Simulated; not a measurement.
## Polarisability and absorbance of two-dimensional WSO (model structure)

Wanted: the polarisability per area and the absorbance of a WSO (model structure) sheet. The structure is a model built here, which may or may not match a known phase.

Method: DFT, PBE, plane-wave PAW, default files, scalar-relativistic, independent-particle optical response without local fields.

This is a report of a sequence of runs, with most program output left out.

## (1) The structure

The cell holds 3 atoms: 1 W, 1 S and 1 O. Its edges and angles: a = 2.880 Å, b = 2.880 Å, c = 29.460 Å, α = 90.0°, β = 90.0°, γ = 120.0°. The S of the upper face replaced by O in a single layer of WS2. Vacuum lies along c. The height across the vacuum is the one that the program set for its solve, not the one typed.

## (2) Relaxation

The structure was built or cut out here, so it is relaxed before any spectrum is computed.

This step: DFT, PBE, plane-wave PAW, default files, scalar-relativistic, relaxation.

Contents of input.yaml:

```yaml
crystal:
  lattice:
    - [2.87995161, 0.0, 0.0]
    - [-1.43997581, 2.49411125, 0.0]
    - [0.0, 0.0, 19.125]
  atoms:
    - { symbol: W, position: [0.0, 0.0, 0.5] }
    - { symbol: S, position: [0.33333333, 0.66666667, 0.42600938] }
    - { symbol: O, position: [0.33333333, 0.66666667, 0.57399062] }
  periodic: [true, true, false]
kpoints:
  mp_grid: { grid: [11, 11, 1] }
scf:
  occupations: { method: fermi_dirac, width: 0.05 }
hamiltonian:
  xc: pbe
  pseudopotentials: { kind: paw }
output:
  forces: true
  stress: true
relax:
  f_tol: 0.02
  max_steps: 50
  cell: {}
```

Started as:

```bash
$ dft run input.yaml --threads 4 --pin off --max-ram 8192MiB --backend cpu --events-out ev --progress --plain --runs-dir out
```

It took 15 s on 4 threads of Arm Neoverse V2, shared host; peak memory 0.5 GiB.

With the open boundary the program solves in a cell lengthened to 29.5 Å along the normal; volumes below are of that cell.

Step by step:

| step | energy less that of the first step (eV) | largest force component (eV/Å) | volume (Å³) |
| --- | --- | --- | --- |
| 1 | 0.0000 | 11.2217 | 211.61 |
| 2 | -1.4682 | 1.6129 | 232.78 |
| 3 | -1.5333 | 0.1429 | 229.39 |
| 4 | -1.5337 | 0.0105 | 230.17 |
| 5 | -1.5338 | 0.0064 | 230.00 |
| 6* | -1.5455 | 0.0072 | 230.00 |
| 7 | -1.5454 | 0.0006 | 230.41 |
| 8* | -1.5456 | 0.0007 | 230.41 |

Relaxation steps marked * repeat the geometry before them on a plane-wave basis chosen anew for their cell, so energy and pressure can jump there.

Forces are held to the 6 operations that the run works with; a distortion that breaks them can't arise in this run.

| cell as run | before | after | change |
| --- | --- | --- | --- |
| a (Å) | 2.880 | 3.005 | +4.3 % |
| b (Å) | 2.880 | 3.005 | +4.3 % |

The atoms that moved most (Å, along periodic axes as changes of fractional coordinates times the final cell, across vacuum about the mean position):

| atom | dx | dy | dz | length |
| --- | --- | --- | --- | --- |
| W1 | 0.000 | 0.000 | 0.156 | 0.156 |
| O3 | 0.000 | 0.000 | -0.093 | 0.093 |
| S2 | 0.000 | 0.000 | -0.063 | 0.063 |

Final coordinates:

```xyz
3
Lattice="3.0052 0.0000 0.0000 -1.5026 2.6025 0.0000 0.0000 0.0000 29.4603" Properties=species:S:1:pos:R:3
W     0.0000    0.0000    9.7189
S     0.0000    1.7350    8.0840
O     0.0000    1.7350   10.8847
```

The relaxation ends with a largest force component of 6.5e-4 eV/Å.

## (3) Ground state and bands

First the ground state: is it a metal or has it a gap?

This step: DFT, PBE, plane-wave PAW, default files, scalar-relativistic, ground state.

Contents of input.yaml:

```yaml
crystal:
  lattice:
    - [3.00515375, 3.0e-09, 0.0]
    - [-1.5025768776, 2.6025394883, 0.0]
    - [0.0, 0.0, 29.46028243]
  atoms:
    - { symbol: W, position: [0.0, 0.0, 0.3298968388] }
    - { symbol: S, position: [0.3333333333, 0.6666666667, 0.2744031365] }
    - { symbol: O, position: [0.3333333333, 0.6666666667, 0.3694686933] }
  periodic: [true, true, false]
kpoints:
  mp_grid: { grid: [10, 10, 1] }
  band_path:
    path:
      - [0.0, 0.0, 0.0]
      - [0.5, 0.0, 0.0]
      - [0.33333333, 0.33333333, 0.0]
      - [0.0, 0.0, 0.0]
    npoints: 20
scf:
  occupations: { method: fermi_dirac, width: 0.05 }
  n_extra_bands: 7
hamiltonian:
  xc: pbe
  pseudopotentials: { kind: paw }
output:
  forces: true
  stress: true
  populations: true
  write_bands: true
  write_density: true
  write_potential: true
  elf: true
  volumetric_format: npy
```

Run time: 6.3 s. Hardware: 4 threads; peak memory 0.54 GiB.

Numbers from this step:

```
free energy                  : -11855.6772 eV
Fermi energy                 : -4.819 eV
gap by band count            : 1.681 eV
electrons                    : 26
symmetry operations          : 6
gap on the path              : 1.553 eV
least direct gap on the path : 2.327 eV
```

There is a gap, 1.55 eV on the path, so no carriers' term is needed.

Electronic bands along the path, in eV, zero at the Fermi level; v1 is the highest filled band, c1 the lowest empty one:

| point | v4 | v3 | v2 | v1 | c1 | c2 | c3 | c4 |
| --- | --- | --- | --- | --- | --- | --- | --- | --- |
| Γ | -4.29 | -3.02 | -3.02 | -0.80 | 1.54 | 1.54 | 2.07 | 2.07 |
| halfway | -5.39 | -3.69 | -3.41 | -1.99 | 1.15 | 1.52 | 2.14 | 3.15 |
| M | -5.91 | -3.81 | -3.13 | -2.13 | 1.72 | 2.19 | 2.75 | 3.81 |
| halfway | -5.44 | -4.45 | -3.85 | -1.86 | 1.30 | 2.27 | 3.22 | 3.32 |
| K | -5.83 | -5.00 | -4.00 | -1.74 | 0.76 | 2.33 | 3.19 | 3.94 |
| halfway | -5.23 | -4.17 | -3.43 | -2.05 | 1.00 | 1.84 | 2.13 | 3.35 |
| Γ | -4.29 | -3.02 | -3.02 | -0.80 | 1.54 | 1.54 | 2.07 | 2.07 |

Valence density in the ca plane at fractional y = 0.667, with atoms of S and O within 0.2 Å of it. It is the smooth field of the valence electrons, not physical close to the nuclei.

Values in e/Å³, 5 rows by 16 columns, each cell a mean:
```
0.0 0.0 0.0 0.0 0.0 0.0 0.1 0.2 0.6 0.7 0.1 0.0 0.0 0.0 0.0 0.0
0.0 0.0 0.0 0.0 0.0 0.0 0.2 0.5 0.5 0.6 0.3 0.0 0.0 0.0 0.0 0.0
0.0 0.0 0.0 0.0 0.0 0.0 0.5 0.9 0.6 1.2 2.8 0.1 0.0 0.0 0.0 0.0
0.0 0.0 0.0 0.0 0.0 0.0 0.6 0.8 0.6 1.6 4.1 0.1 0.0 0.0 0.0 0.0
0.0 0.0 0.0 0.0 0.0 0.0 0.3 0.8 0.5 0.6 0.7 0.0 0.0 0.0 0.0 0.0
```
Atoms in or near the plane, at fractional coordinates: S at (0.27, 0.33), O at (0.37, 0.33).

Electrostatic potential energy in the ca plane at fractional y = 0.667, with atoms of S and O within 0.2 Å of it. With pseudopotentials it is smooth inside the atoms' cores, unlike the true potential.

Ten even steps from '0' (-41 eV) to '9' (1 eV), each cell a mean:
```
99999999999999999998887523578999999999999999
99999999999999999998887422578999999999999999
99999999999999999987677655678999999999999999
99999999999999999851026777733799999999999999
99999999999999999720003787300289999999999999
99999999999999999720103787300289999999999999
99999999999999999851015777622699999999999999
99999999999999999986567655678999999999999999
```
Atoms in or near the plane, at fractional coordinates: S at (0.27, 0.33), O at (0.37, 0.33).

## (4) Spectrum

The spectrum is a sum over vertical transitions between filled and empty bands at the fixed density, so many empty bands are needed.

This step: DFT, PBE, plane-wave PAW, default files, scalar-relativistic, independent-particle optical response without local fields.

input.yaml, the sections that differ from step 3:

```yaml
kpoints:
  mp_grid: { grid: [10, 10, 1] }
scf:
  occupations: { method: fixed }
output:
  optics:
    e_range: [0, 10]
    de: 0.05
    sigma: 0.1
    nscf_kmesh: { grid: [18, 18, 1] }
    bands: { spectra_wanted_up_to: 10 }
# crystal, hamiltonian: as in step 3
```

Elapsed: 29 s, on 4 threads; peak memory 0.98 GiB.

Read-outs, printed or worked out from the files:

```
static polarisability along x                         : 5.453 Å
onset (0.5 % absorbance, or the direct gap if higher) : 2.328 eV
strongest absorbance peak                             : 4.955 eV
peak absorbance                                       : 27.91 %
least direct gap on the mesh                          : 2.328 eV
bands summed                                          : 34
spectra valid up to                                   : 14.66 eV
program's estimate of the k-sum error in Im epsilon   : 0.08 %
electrons in the f-sum                                : 17.22
```

The absorbance of the free sheet, E ∥ x or y has structure finer than the step of the table below, so its rows give means over 0.5 eV, whole bins alone (the curve runs from 0 to 10 eV). Peaks (eV: height): 3.30: 16.1, 4.20: 18.1, 4.95: 27.9, 8.55: 17.6.

Table of absorbance of the free sheet, E ∥ x or y by photon energy; means over each step:

| photon energy (eV) | absorbance of the free sheet, E ∥ x or y (%) |
| --- | --- |
| 1.5 | 0 |
| 2.0 | 0.135 |
| 2.5 | 9.06 |
| 3.0 | 13.2 |
| 3.5 | 12.2 |
| 4.0 | 10.5 |
| 4.5 | 12.7 |
| 5.0 | 22.4 |
| 5.5 | 14.3 |
| 6.0 | 15.5 |
| 6.5 | 11.6 |
| 7.0 | 10.3 |
| 7.5 | 13.7 |
| 8.0 | 12.4 |
| 8.5 | 15.7 |
| 9.0 | 12.6 |
| 9.5 | 9.52 |

The Im polarisability per area, E ∥ x or y has structure finer than the step of the table below, so its rows give means over 0.25 eV, whole bins alone (the curve runs from 0 to 10 eV). Peaks (eV: height): 3.300: 9.23, 4.200: 8.40, 4.950: 12.8.

Im polarisability per area, E ∥ x or y against photon energy; means over each step:

| photon energy (eV) | Im polarisability per area, E ∥ x or y (Å) |
| --- | --- |
| 1.75 | 0 |
| 2.00 | 0.00423 |
| 2.25 | 1.77 |
| 2.50 | 7.11 |
| 2.75 | 7.87 |
| 3.00 | 7.91 |
| 3.25 | 8.65 |
| 3.50 | 6.16 |
| 3.75 | 3.87 |
| 4.00 | 3.76 |
| 4.25 | 6.65 |
| 4.50 | 4.60 |
| 4.75 | 7.35 |
| 5.00 | 11.1 |
| 5.25 | 6.07 |
| 5.50 | 4.65 |
| 5.75 | 4.66 |
| 6.00 | 5.10 |
| 6.25 | 3.97 |
| 6.50 | 3.21 |
| 6.75 | 2.64 |
| 7.00 | 2.52 |
| 7.25 | 3.04 |
| 7.50 | 3.40 |
| 7.75 | 3.19 |
| 8.00 | 2.59 |
| 8.25 | 3.21 |
| 8.50 | 3.71 |
| 8.75 | 2.88 |
| 9.00 | 2.70 |
| 9.25 | 2.00 |
| 9.50 | 1.66 |
| 9.75 | 1.73 |

The Re polarisability per area, E ∥ x or y by photon energy:

| photon energy (eV) | Re polarisability per area, E ∥ x or y (Å) |
| --- | --- |
| 0.00 | 5.45 |
| 0.25 | 5.48 |
| 0.50 | 5.55 |
| 0.75 | 5.68 |
| 1.00 | 5.87 |
| 1.25 | 6.15 |
| 1.50 | 6.57 |
| 1.75 | 7.22 |
| 2.00 | 8.40 |
| 2.25 | 12.0 |
| 2.50 | 10.5 |
| 2.75 | 7.18 |
| 3.00 | 5.29 |
| 3.25 | 3.98 |
| 3.50 | 0.549 |
| 3.75 | 1.79 |
| 4.00 | 4.95 |
| 4.25 | 1.51 |
| 4.50 | 4.40 |
| 4.75 | 5.99 |
| 5.00 | -1.04 |
| 5.25 | -2.27 |
| 5.50 | -1.27 |
| 5.75 | -0.455 |
| 6.00 | -1.24 |
| 6.25 | -2.05 |
| 6.50 | -1.19 |
| 6.75 | -1.14 |
| 7.00 | -0.557 |
| 7.25 | 0.158 |
| 7.50 | -0.381 |
| 7.75 | -0.931 |
| 8.00 | -0.633 |
| 8.25 | -0.174 |
| 8.50 | -0.795 |
| 8.75 | -1.76 |
| 9.00 | -1.96 |
| 9.25 | -1.81 |
| 9.50 | -1.39 |
| 9.75 | -1.32 |
| 10.00 | -1.03 |

## (5) Static response with local fields

Perturbation theory gives the static response with local fields and the functional's kernel, and it needs no empty bands.

This step: DFT, PBE, plane-wave PAW, default files, scalar-relativistic, static field response by perturbation theory with local fields.

input.yaml, as its differences from that of step 4:

```diff
@@ -17,8 +17,2 @@
   pseudopotentials: { kind: paw }
-output:
-  optics:
-    e_range: [0, 10]
-    de: 0.05
-    sigma: 0.1
-    nscf_kmesh: { grid: [18, 18, 1] }
-    bands: { spectra_wanted_up_to: 10 }
+dielectric: {}
```

It took 32 s on 4 threads; peak memory 0.96 GiB.

Read-outs, printed or worked out from the files:

| Quantity | Value |
| --- | --- |
| static polarisability along x | 5.207 Å |

Polarisability per area with local fields (Å):

```
5.21 0.00 0.00
0.00 5.21 0.00
0.00 0.00 0.34
```

Diagonal elements. Born, by row:

| atom | Z*xx (e) | Z*yy (e) | Z*zz (e) |
| --- | --- | --- | --- |
| W1 | 1.589 | 1.589 | 0.209 |
| S2 | 0.608 | 0.608 | 0.015 |
| O3 | -2.197 | -2.197 | -0.224 |

The principal values of the polarisability per area with local fields are 0.34, 5.21 and 5.21 Å.

## (6) What came out

- gap on the path: 1.55 eV
- least direct gap on the path: 2.33 eV
- static polarisability along x: 5.45 Å
- onset (0.5 % absorbance, or the direct gap if higher): 2.33 eV
- strongest absorbance peak: 4.96 eV
- peak absorbance: 27.9 %
- static polarisability along x (static response with local fields): 5.21 Å

What this shows: At this level (PBE, independent particles) the WSO sheet has a static in-plane polarisability of 5.45 Å (5.21 Å with local fields) and absorbs 1.6 % of green light at normal incidence. The gap is indirect (1.55 eV), so absorption without phonons can begin only at the direct gap of 2.33 eV. Lines 0.1 eV wide carry a tail of absorption under the direct gap, past the threshold already at 2.20 eV. In the base run the highest peak of the absorbance is 27.9 % of normally incident light, at 4.96 eV (E ∥ x, up to 10 eV). With local fields and the functional's kernel the static response is 5.21 against 5.45 for independent particles (-5 %). In the base spectrum excitons and phonon-assisted transitions are missing, and so are local fields; PBE gaps are as a rule too small, which pulls the onset down and the polarisability up. In the base run ε includes the program's bounded estimate of what the bands above those summed add. Spin-orbit coupling is left out although heavy atoms are present. In the base run the cell is 29.5 Å high, and the in-plane polarisability is (ε − 1) times that height over 4π; a run in another cell uses its own height.

[Logs are printed without paths, hosts, clocks, repeated set-up lines and the standing remarks that a program may print on its own settings, such as how far it seeks lower states.]

[Hosts, paths, dates, database ids (printed as entryN), source tags and the programs' standing remarks are cut or masked in the printed files.]
